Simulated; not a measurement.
# Angle-resolved view of the (110) face of bcc Ta (6-atom slab), part 3 of 3

Wanted: the bands by layer, the work function or ionisation potential, and valence spectra of the (110) face of bcc Ta (6-atom slab). Spin–orbit coupling is left out of the bands unless a step names it.

DFT, PBEsol, plane-wave PAW, default files, scalar-relativistic.

So far, work function, upper face (eV): step 2 (relaxation) 4.81.

### Step 3. Layer-resolved bands, DOS and potential (continued)

Shapes are the site's partial DOS without matrix elements, which overweights lines from ligand s bands. Table of intensity, Ta L-beta5 by emission energy less the core level's binding energy, zero at the Fermi level; read off at these points:

emission energy less the core level's binding energy (eV), intensity, Ta L-beta5 (% of the unpolarised maximum) and a bar from the least value:
```
    -9.50       12.0 
    -9.25       12.8 
    -9.00       13.7 #
    -8.75       14.6 #
    -8.50       15.7 #
    -8.25       16.9 ##
    -8.00       18.1 ##
    -7.75       19.6 ###
    -7.50       21.2 ###
    -7.25       22.9 ####
    -7.00       24.9 ####
    -6.75       27.1 #####
    -6.50       29.5 ######
    -6.25       32.2 #######
    -6.00       35.2 ########
    -5.75       38.4 #########
    -5.50       42.0 ##########
    -5.25       45.8 ############
    -5.00       50.0 #############
    -4.75       54.4 ##############
    -4.50       58.9 ################
    -4.25       63.6 ##################
    -4.00       68.3 ###################
    -3.75       73.0 #####################
    -3.50       77.6 ######################
    -3.25       82.0 ########################
    -3.00       86.1 #########################
    -2.75       89.9 ###########################
    -2.50       93.2 ############################
    -2.25       96.0 #############################
    -2.00       98.1 #############################
    -1.75       99.5 ##############################
    -1.50      100.0 ##############################
    -1.25       99.5 ##############################
    -1.00       97.9 #############################
    -0.75       95.3 ############################
    -0.50       91.6 ###########################
    -0.25       87.2 ##########################
     0.00       82.0 ########################
     0.25       76.5 ######################
     0.50       70.7 ####################
     0.75       64.9 ##################
     1.00       59.3 ################
     1.25       54.0 ##############
```

Shapes are the site's partial DOS without matrix elements, which overweights lines from ligand s bands. Emission peaks, by row:

```tsv
line	energy (eV)	height (%)
Ta L-beta5	-1.5	100
```

Recipe: projected DOS times atomic cross section and asymmetry factor (unpolarised light, 54.7° from the beam), occupied states only, Fermi edge at 77 K, a Lorentzian width of 0.1 eV growing by 0.03 eV per eV of binding energy, and a resolution of 0.45 eV. Each atom is damped by exp[−depth/(λ cos θ)], θ = 0° from the normal, λ from the universal curve. The files freeze Ta 4f, so the spectra stop above those lines. Curves are cut 10 eV under the photon energy, above any shell that the free atom's threshold puts out of reach, or at the lower edge of the window: 9.6 eV at 21.2 eV, 9.6 eV at 100 eV, 9.6 eV at 400 eV, 9.6 eV at 1486.7 eV and 9.6 eV at 9251.7 eV. A star in tables and legends marks shells that hold the states left over by the projection (1.6 % of the filled ones), a stand-in for orbitals that the files don't project on. Matrix elements of the solid and inelastic losses aren't modelled, nor non-dipole terms, which matter above 3 keV.

How the area divides among the shells (%):

```tsv
shell	21.2 eV	100 eV	400 eV	1486.7 eV	9251.7 eV
Ta 6s	0.1	3.0	5.4	3.7	14.9
Ta 5d	99.7	96.8	94.3	96.0	84.2
```

Regions along c: top from 14.7 to 22.0 Å, middle from 10.0 to 14.7 Å.

States with weight above 0.08 nearest the zero at (½,0) of the zone, within the window kept, -7.8 to 1.7 eV (levels that the program groups as degenerate share a row):

```tsv
E (eV)	weight, total	weight, top	weight, middle
-3.58	1.00	0.46	0.08
-3.34	1.00	0.43	0.14
-3.12	1.00	0.28	0.44
-3.07	1.00	0.25	0.50
-2.41	1.00	0.30	0.39
-1.53	1.00	0.27	0.46
-1.18	1.00	0.32	0.35
-0.98	1.00	0.44	0.12
0.28	1.00	0.29	0.42
0.33	1.00	0.29	0.42
```

States with weight above 0.08 nearest the zero at Γ of the zone, within the window kept, -7.8 to 1.7 eV (levels that the program groups as degenerate share a row):

```tsv
E (eV)	weight, total	weight, top	weight, middle
-0.97	1.00	0.23	0.55
-0.49	1.00	0.43	0.14
-0.38	1.00	0.47	0.05
-0.38	1.00	0.30	0.40
0.23	1.00	0.15	0.69
0.23	1.00	0.43	0.13
0.42	1.00	0.33	0.33
0.63	1.00	0.24	0.53
0.70	1.00	0.29	0.43
0.70	1.00	0.28	0.44
```

States with weight above 0.08 nearest the zero at (0,½) of the zone, within the window kept, -7.8 to 1.7 eV (levels that the program groups as degenerate share a row):

```tsv
E (eV)	weight, total	weight, top	weight, middle
-4.33	2.00	0.54	0.92
-3.91	2.00	0.84	0.32
-3.26	2.00	0.64	0.71
-1.55	2.00	0.48	1.05
-1.42	2.00	0.80	0.41
-1.35	2.00	0.70	0.60
-0.33	2.00	0.64	0.72
0.52	2.00	0.68	0.63
1.49	2.00	0.71	0.58
```

States with weight above 0.08 nearest the zero at (½,½) of the zone, within the window kept, -7.8 to 1.7 eV (levels that the program groups as degenerate share a row):

```tsv
E (eV)	weight, total	weight, top	weight, middle
-4.33	2.00	0.54	0.92
-3.91	2.00	0.84	0.32
-3.26	2.00	0.64	0.71
-1.55	2.00	0.48	1.05
-1.42	2.00	0.80	0.41
-1.35	2.00	0.70	0.60
-0.33	2.00	0.64	0.72
0.52	2.00	0.68	0.63
1.49	2.00	0.71	0.58
```

The largest force component on a free atom is 0.010 eV/Å, so the atoms are at rest for these settings too. At the Fermi level the DOS is 7.67 states/eV a cell, and on the broadened curves Ta 5d holds 84 % of the total there.

### Step 4. What came out

```yaml
work_function: 4.81 eV
states_held_at_the_top: -0.38 eV at Γ (47 % on each face)
ta_5d_centre_of_the_filled_part_above_minus_10_ev_from_the_plotted_curve_layer_1: -1.62 eV
ta_5d_centre_of_the_filled_part_above_minus_10_ev_from_the_plotted_curve_layer_3: -1.78 eV
ta_5d_centre_of_the_filled_part_above_minus_10_ev_from_the_plotted_curve_middle: -1.78 eV
```

**Reading.** The Fermi level of the (110) face of bcc Ta (6-atom slab) lies 4.81 eV below the vacuum. 1 level of weight over 0.3 between −3.0 and 1.7 eV at the labelled points keeps to the outer layers (over 36 % in the top region, under 6 % in the middle), as surface states do (in so thin a slab a quantum-well level with a node in the middle can look the same); it lies at -0.38 eV (Γ). At 21.2 eV the valence spectrum has its highest listed peaks within 9.15 eV at 0.6 eV (Ta 5d), 1.4 eV (Ta 5d) and 3.0 eV (Ta 5d). At 1486.7 eV the valence spectrum has its highest listed peaks within 9.15 eV at 0.6 eV (Ta 5d), 1.4 eV (Ta 5d) and 3.0 eV (Ta 5d). The shell named is the one with most of the intensity, cross sections included, not always the one with most states there. In the main run, from 1486.7 eV towards hard X-rays the Ta 6s share grows by 11 points, as its cross section falls more slowly with photon energy than those of the shells it gains on. Small or evenly spaced maxima in the DOS and spectra can be ripples of the k-mesh or the slab's few quantum-well levels. Spin–orbit coupling is left out, which matters for the heavy atoms here. The slab's own atoms span 11.3 Å, so bulk bands appear as a few quantum-well levels, and states of the two faces can mix.

Run times and hardware (PBEsol, Ta, 6 atoms, cutoff 420 eV), all on 4 threads of Arm Neoverse V1, shared host:

| run | k-mesh | wall time |
| --- | --- | --- |
| relaxation of atoms | 18×18×1 | 71 s |
| SCF, states at listed k-points, fields at the nuclei and DOS | 22×22×1 | 31 s |

[Logs are printed without paths, hosts, clocks, repeated set-up lines and the standing remarks that a program may print on its own settings, such as how far it seeks lower states.]

[Hosts, paths, dates, database ids (printed as entryN), source tags and the programs' standing remarks are cut or masked in the printed files.]

[Maps of the electrostatic potential energy from the program leave out the sawtooth potential of an applied field or a dipole correction, so their vacuum need not be flat; work functions include it.]
